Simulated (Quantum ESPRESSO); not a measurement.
# BP (F-43m): thermal conductivity from displaced supercells, part 3 of 5

Wanted: κ(T) of BP with its sensitivity to mesh, solver and scattering.

Quantum ESPRESSO 7.5; DFT LDA, scalar-relativistic, plane waves, GBRV ultrasoft pseudopotentials.

So far. Step 2 (Probe on a coarse mesh): The start is under -4.8 GPa at this level and looks like an insulator or semiconductor on this mesh. Step 3 (Relaxation): After the last step pw.x solved the final cell once more on a basis chosen for it, which moves the energy without moving the atoms. The relaxed cell has a = 4.493 Å (conventional setting).

## (4) Ground state at this cell

A tight ground state at this cell gives the energy of this member; its pressure is the stress at this cutoff, which can carry an offset from the finite basis.

Input file scf.in:

```
 &control
    calculation='scf',
    prefix='x',
    outdir='./tmp',
    pseudo_dir='./pseudo',
    tprnfor=.true.,
    tstress=.true.,
 /
 &system
    ibrav=0,
    nat=2,
    ntyp=2,
    ecutwfc=40.0,
    ecutrho=240.0,
    occupations='fixed',
    nbnd=6,
 /
 &electrons
    conv_thr=1.0d-12,
    mixing_beta=0.7,
    electron_maxstep=100,
 /
ATOMIC_SPECIES
 B      10.8100  B.upf
 P      30.9738  P.upf
CELL_PARAMETERS angstrom
     0.000000000    2.247000000    2.247000000
     2.247000000    0.000000000    2.247000000
     2.247000000    2.247000000    0.000000000
ATOMIC_POSITIONS crystal
 B      0.000000000   0.000000000   0.000000000
 P      0.250000000   0.250000000   0.250000000
K_POINTS automatic
 12 12 12 0 0 0
```

Command:

```bash
OMP_NUM_THREADS=1 mpirun -n 8 pw.x -nk 8 -in scf.in > scf.out
```

Output:

```text
[banner, memory and clock lines left out]
Program PWSCF v.7.5

     Message from routine setup:
     using ibrav=0 with symmetry is DISCOURAGED, use correct ibrav instead

     G-vector sticks info

     bravais-lattice index     =            0
     lattice parameter (alat)  =       6.0051  a.u.
     unit-cell volume          =     153.1214 (a.u.)^3
     number of atoms/cell      =            2
     number of atomic types    =            2
     number of electrons       =         8.00
     number of Kohn-Sham states=            6
     kinetic-energy cutoff     =      40.0000  Ry
     charge density cutoff     =     240.0000  Ry
     scf convergence threshold =      1.0E-12
     mixing beta               =       0.7000
     number of iterations used =            8  plain     mixing
     Exchange-correlation=  SLA  PZ   NOGX NOGC
                           (   1   1   0   0   0   0   0)

     celldm(1)=   6.005054  celldm(2)=   0.000000  celldm(3)=   0.000000
     celldm(4)=   0.000000  celldm(5)=   0.000000  celldm(6)=   0.000000

     crystal axes: (cart. coord. in units of alat)
               a(1) = (   0.000000   0.707107   0.707107 )
               a(2) = (   0.707107   0.000000   0.707107 )
               a(3) = (   0.707107   0.707107   0.000000 )

     reciprocal axes: (cart. coord. in units 2 pi/alat)
               b(1) = ( -0.707107  0.707107  0.707107 )
               b(2) = (  0.707107 -0.707107  0.707107 )
               b(3) = (  0.707107  0.707107 -0.707107 )

     PseudoPot. # 1 for B  read from file:
     ./pseudo/B.upf
     Pseudo is Ultrasoft + core correction, Zval =  3.0
     Using radial grid of  781 points,  4 beta functions with:
                l(1) =   0
                l(2) =   0
                l(3) =   1
                l(4) =   1
     Q(r) pseudized with  8 coefficients,  rinner =    1.100   1.100   1.100

     PseudoPot. # 2 for P  read from file:
     ./pseudo/P.upf
     Pseudo is Ultrasoft + core correction, Zval =  5.0
     Using radial grid of  903 points,  6 beta functions with:
                l(1) =   0
                l(2) =   0
                l(3) =   1
                l(4) =   1
                l(5) =   2
                l(6) =   2
     Q(r) pseudized with  8 coefficients,  rinner =    1.300   1.300   1.300
                                                       1.300   1.300

     atomic species   valence    mass     pseudopotential
     B                 3.00    10.81000     B ( 1.00)
     P                 5.00    30.97380     P ( 1.00)

     24 Sym. Ops. (no inversion) found

   Cartesian axes

     site n.     atom                  positions (alat units)
         1        B      tau(   1) = (   0.0000000   0.0000000   0.0000000  )
         2        P      tau(   2) = (   0.3535534   0.3535534   0.3535534  )

     number of k points=    72
                       cart. coord. in units 2pi/alat
        k(    1) = (   0.0000000   0.0000000   0.0000000), wk =   0.0011574
        k(    2) = (   0.0589256   0.0589256  -0.0589256), wk =   0.0092593
        k(    3) = (   0.1178511   0.1178511  -0.1178511), wk =   0.0092593
        k(    4) = (   0.1767767   0.1767767  -0.1767767), wk =   0.0092593
        k(    5) = (   0.2357023   0.2357023  -0.2357023), wk =   0.0092593
        k(    6) = (   0.2946278   0.2946278  -0.2946278), wk =   0.0092593
        k(    7) = (  -0.3535534  -0.3535534   0.3535534), wk =   0.0046296
        k(    8) = (   0.1178511   0.0000000  -0.0000000), wk =   0.0069444
        k(    9) = (   0.1767767   0.0589256  -0.0589256), wk =   0.0277778
        k(   10) = (   0.2357023   0.1178511  -0.1178511), wk =   0.0277778
        k(   11) = (   0.2946278   0.1767767  -0.1767767), wk =   0.0277778
        k(   12) = (   0.3535534   0.2357023  -0.2357023), wk =   0.0277778
        k(   13) = (  -0.2946278  -0.4124790   0.4124790), wk =   0.0277778
        k(   14) = (  -0.2357023  -0.3535534   0.3535534), wk =   0.0277778
        k(   15) = (  -0.1767767  -0.2946278   0.2946278), wk =   0.0277778
        k(   16) = (  -0.1178511  -0.2357023   0.2357023), wk =   0.0277778
[...]
k(   65) = (  -0.2357023  -0.4714045   0.7071068), wk =   0.0277778
        k(   66) = (  -0.1767767  -0.4124790   0.6481812), wk =   0.0555556
        k(   67) = (  -0.1178511  -0.3535534   0.5892557), wk =   0.0277778
        k(   68) = (  -0.1178511  -0.4714045   0.7071068), wk =   0.0277778
        k(   69) = (  -0.0589256  -0.4124790   0.6481812), wk =   0.0555556
        k(   70) = (   0.0000000  -0.3535534   0.5892557), wk =   0.0277778
        k(   71) = (  -0.7071068   0.2357023   0.0000000), wk =   0.0138889
        k(   72) = (  -0.7071068   0.3535534   0.0000000), wk =   0.0069444

     Dense  grid:     9577 G-vectors     FFT dimensions: (  30,  30,  30)

     Smooth grid:     5209 G-vectors     FFT dimensions: (  25,  25,  25)

     Initial potential from superposition of free atoms

     starting charge       7.9996, renormalised to       8.0000
     Starting wfcs are    8 randomized atomic wfcs

     per-process dynamical memory:    13.8 Mb

     Self-consistent Calculation

     iteration #  1     ecut=    40.00 Ry     beta= 0.70
     Davidson diagonalization with overlap
     ethr =  1.00E-02,  avg # of iterations =  3.2

     total energy              =     -21.96795183 Ry
     estimated scf accuracy    <       0.17302533 Ry

     iteration #  2     ecut=    40.00 Ry     beta= 0.70
     Davidson diagonalization with overlap
     ethr =  2.16E-03,  avg # of iterations =  2.0

     total energy              =     -22.00523026 Ry
     estimated scf accuracy    <       0.02841548 Ry

     iteration #  3     ecut=    40.00 Ry     beta= 0.70
     Davidson diagonalization with overlap
     ethr =  3.55E-04,  avg # of iterations =  2.0

     total energy              =     -22.01008160 Ry
     estimated scf accuracy    <       0.00035429 Ry

     iteration #  4     ecut=    40.00 Ry     beta= 0.70
     Davidson diagonalization with overlap
     ethr =  4.43E-06,  avg # of iterations =  6.7

     total energy              =     -22.01035527 Ry
     estimated scf accuracy    <       0.00014644 Ry

     iteration #  5     ecut=    40.00 Ry     beta= 0.70
     Davidson diagonalization with overlap
     ethr =  1.83E-06,  avg # of iterations =  2.5

     total energy              =     -22.01040190 Ry
     estimated scf accuracy    <       0.00000662 Ry

     iteration #  6     ecut=    40.00 Ry     beta= 0.70
     Davidson diagonalization with overlap
     ethr =  8.27E-08,  avg # of iterations =  5.3

     total energy              =     -22.01041803 Ry
[...]
ethr =  2.04E-12,  avg # of iterations =  3.2

     total energy              =     -22.01041821 Ry
     estimated scf accuracy    <          8.7E-11 Ry

     iteration # 13     ecut=    40.00 Ry     beta= 0.70
     Davidson diagonalization with overlap
     ethr =  1.08E-12,  avg # of iterations =  1.8

     total energy              =     -22.01041821 Ry
     estimated scf accuracy    <          2.9E-11 Ry

     iteration # 14     ecut=    40.00 Ry     beta= 0.70
     Davidson diagonalization with overlap
     ethr =  3.62E-13,  avg # of iterations =  1.6

     total energy              =     -22.01041821 Ry
     estimated scf accuracy    <          8.5E-12 Ry

     iteration # 15     ecut=    40.00 Ry     beta= 0.70
     Davidson diagonalization with overlap
     ethr =  1.06E-13,  avg # of iterations =  1.4

     End of self-consistent calculation

          k = 0.0000 0.0000 0.0000 (   645 PWs)   bands (ev):

    -6.2482   9.4124   9.4124   9.4124  12.8324  12.8324

          k = 0.0589 0.0589-0.0589 (   640 PWs)   bands (ev):

    -6.1201   8.4441   9.1940   9.1940  13.1337  13.1354

          k = 0.1179 0.1179-0.1179 (   649 PWs)   bands (ev):

    -5.7388   6.5440   8.7346   8.7346  13.5023  13.7498

          k = 0.1768 0.1768-0.1768 (   640 PWs)   bands (ev):

    -5.1159   4.5000   8.2759   8.2759  13.5248  14.1985

          k = 0.2357 0.2357-0.2357 (   646 PWs)   bands (ev):

    -4.2831   2.5748   7.9206   7.9206  13.4498  14.2709

          k = 0.2946 0.2946-0.2946 (   646 PWs)   bands (ev):

    -3.3506   0.9638   7.7019   7.7019  13.3807  14.1621

          k =-0.3536-0.3536 0.3536 (   652 PWs)   bands (ev):

    -2.8060   0.1897   7.6285   7.6285  13.3547  14.1006

          k = 0.1179 0.0000-0.0000 (   645 PWs)   bands (ev):

    -6.0773   8.7635   8.7635   8.8718  12.4972  13.6664

          k = 0.1768 0.0589-0.0589 (   653 PWs)   bands (ev):

    -5.7803   7.1987   8.2237   8.7041  12.5891  14.2487

          k = 0.2357 0.1179-0.1179 (   648 PWs)   bands (ev):

    -5.2370   5.2204   7.7623   8.2617  13.0360  14.4745

          k = 0.2946 0.1768-0.1768 (   639 PWs)   bands (ev):

    -4.4699   3.2651   7.4538   7.7659  13.2762  14.5031

          k = 0.3536 0.2357-0.2357 (   645 PWs)   bands (ev):

    -3.5496   1.5357   7.3221   7.3396  13.3151  14.4406

          k =-0.2946-0.4125 0.4125 (   651 PWs)   bands (ev):

    -2.7767   0.3870   7.0344   7.3679  13.3661  14.4056

          k =-0.2357-0.3536 0.3536 (   652 PWs)   bands (ev):

    -2.9743   0.6610   6.8796   7.5788  13.5080  14.4254

          k =-0.1768-0.2946 0.2946 (   644 PWs)   bands (ev):

    -3.8650   2.0768   6.8951   7.9323  13.6950  14.3239

          k =-0.1179-0.2357 0.2357 (   645 PWs)   bands (ev):

    -4.7486   3.9047   7.0930   8.3911  13.8349  14.1275

          k =-0.0589-0.1768 0.1768 (   646 PWs)   bands (ev):

[...]
k =-0.0000-0.1179 0.1179 (   650 PWs)   bands (ev):

[...]
k = 0.2357 0.0000-0.0000 (   653 PWs)   bands (ev):

[...]
k = 0.2946 0.0589-0.0589 (   655 PWs)   bands (ev):

[...]
k = 0.3536 0.1179-0.1179 (   650 PWs)   bands (ev):

[...]
k = 0.4125 0.1768-0.1768 (   649 PWs)   bands (ev):

[...]
k =-0.2357-0.4714 0.4714 (   662 PWs)   bands (ev):

[...]
k =-0.1768-0.4125 0.4125 (   656 PWs)   bands (ev):

[...]
k =-0.1179-0.3536 0.3536 (   647 PWs)   bands (ev):

[...]
k =-0.0589-0.2946 0.2946 (   643 PWs)   bands (ev):

[...]
k = 0.0000-0.2357 0.2357 (   644 PWs)   bands (ev):

[...]
k = 0.3536 0.0000 0.0000 (   649 PWs)   bands (ev):

[...]
k = 0.4125 0.0589-0.0589 (   651 PWs)   bands (ev):

[...]
k = 0.4714 0.1179-0.1179 (   652 PWs)   bands (ev):

[...]
k =-0.1768-0.5303 0.5303 (   655 PWs)   bands (ev):

[...]
k =-0.1179-0.4714 0.4714 (   664 PWs)   bands (ev):

[...]
k =-0.0589-0.4125 0.4125 (   662 PWs)   bands (ev):

[...]
k = 0.0000-0.3536 0.3536 (   656 PWs)   bands (ev):

[...]
k = 0.4714 0.0000-0.0000 (   644 PWs)   bands (ev):

[...]
k = 0.5303 0.0589-0.0589 (   656 PWs)   bands (ev):

[...]
k =-0.1179-0.5893 0.5893 (   660 PWs)   bands (ev):

[...]
k =-0.0589-0.5303 0.5303 (   660 PWs)   bands (ev):

[...]
k = 0.5893 0.0000-0.0000 (   660 PWs)   bands (ev):

[...]
k = 0.0000-0.5893 0.5893 (   660 PWs)   bands (ev):

[...]
k =-0.7071 0.0000 0.0000 (   652 PWs)   bands (ev):

[...]
k = 0.2357 0.1179 0.0000 (   652 PWs)   bands (ev):

[...]
k = 0.2946 0.1768-0.0589 (   647 PWs)   bands (ev):

[...]
k = 0.3536 0.2357-0.1179 (   647 PWs)   bands (ev):

[...]
k = 0.3536 0.1179 0.0000 (   652 PWs)   bands (ev):

[...]
k = 0.4125 0.1768-0.0589 (   652 PWs)   bands (ev):

[...]
k = 0.0000-0.2357 0.3536 (   650 PWs)   bands (ev):

[...]
k = 0.4714 0.1179-0.0000 (   656 PWs)   bands (ev):

[...]
k =-0.1179-0.5893 0.7071 (   660 PWs)   bands (ev):

[...]
k =-0.0589-0.5303 0.6482 (   657 PWs)   bands (ev):

[...]
k =-0.0000-0.4714 0.5893 (   661 PWs)   bands (ev):

[...]
k =-0.7071 0.1179-0.0000 (   662 PWs)   bands (ev):

[...]
k =-0.2357-0.4714 0.7071 (   656 PWs)   bands (ev):

[...]
k =-0.1768-0.4125 0.6482 (   659 PWs)   bands (ev):

[...]
k =-0.1179-0.3536 0.5893 (   660 PWs)   bands (ev):

[...]
k =-0.1179-0.4714 0.7071 (   660 PWs)   bands (ev):

    -1.8125   1.8450   3.9125   4.7215  13.2096  14.1217

          k =-0.0589-0.4125 0.6482 (   662 PWs)   bands (ev):

    -1.2248   1.3941   3.3672   4.5104  13.7029  15.5714

          k = 0.0000-0.3536 0.5893 (   663 PWs)   bands (ev):

    -1.4286   1.5650   3.1764   4.8636  14.0049  15.9568

          k =-0.7071 0.2357 0.0000 (   654 PWs)   bands (ev):

    -1.0470   1.1679   3.9548   4.0637  13.1858  13.8120

          k =-0.7071 0.3536 0.0000 (   648 PWs)   bands (ev):

    -0.9627   1.3574   3.5516   3.7500  14.6454  16.7477

     highest occupied, lowest unoccupied level (ev):     9.4124   10.5579

!    total energy              =     -22.01041821 Ry
     estimated scf accuracy    <          5.6E-14 Ry

     The total energy is the sum of the following terms:
     one-electron contribution =       6.96929090 Ry
     hartree contribution      =       1.23284178 Ry
     xc contribution           =      -9.02386797 Ry
     ewald contribution        =     -21.18868292 Ry

     convergence has been achieved in  15 iterations

     Forces acting on atoms (cartesian axes, Ry/au):

     atom    1 type  1   force =     0.00000000    0.00000000    0.00000000
     atom    2 type  2   force =    -0.00000000    0.00000000    0.00000000

     Total force =     0.000000     Total SCF correction =     0.000000

     Computing stress (Cartesian axis) and pressure

          total   stress  (Ry/bohr**3)                   (kbar)     P=       -0.99
  -0.00000675  -0.00000000  -0.00000000           -0.99       -0.00       -0.00
  -0.00000000  -0.00000675  -0.00000000           -0.00       -0.99       -0.00
  -0.00000000  -0.00000000  -0.00000675           -0.00       -0.00       -0.99

     XML data file, charge density, pseudopotentials, collected wavefunctions
```

Run time: 1.8 s. Hardware: 8 MPI ranks of Arm Neoverse V2, shared host.

Numbers from this step:

```
volume per atom   : 11.35 Å³
pressure          : -0.09900 GPa
gap on the k-mesh : 1.146 eV
```

On a basis chosen for the relaxed cell the pressure is -0.099 GPa, small enough for phonons.

(Part 3 of 5 ends here.)

[Logs are printed without paths, hosts, clocks, repeated set-up lines and the standing remarks that a program may print on its own settings, such as how far it seeks lower states.]

[Hosts, paths, dates, database ids (printed as entryN), source tags and the programs' standing remarks are cut or masked in the printed files.]

[A step with changed settings may run another functional than the one named; its input shows which.]

[Of the runs on displaced cells, only some may be shown.]
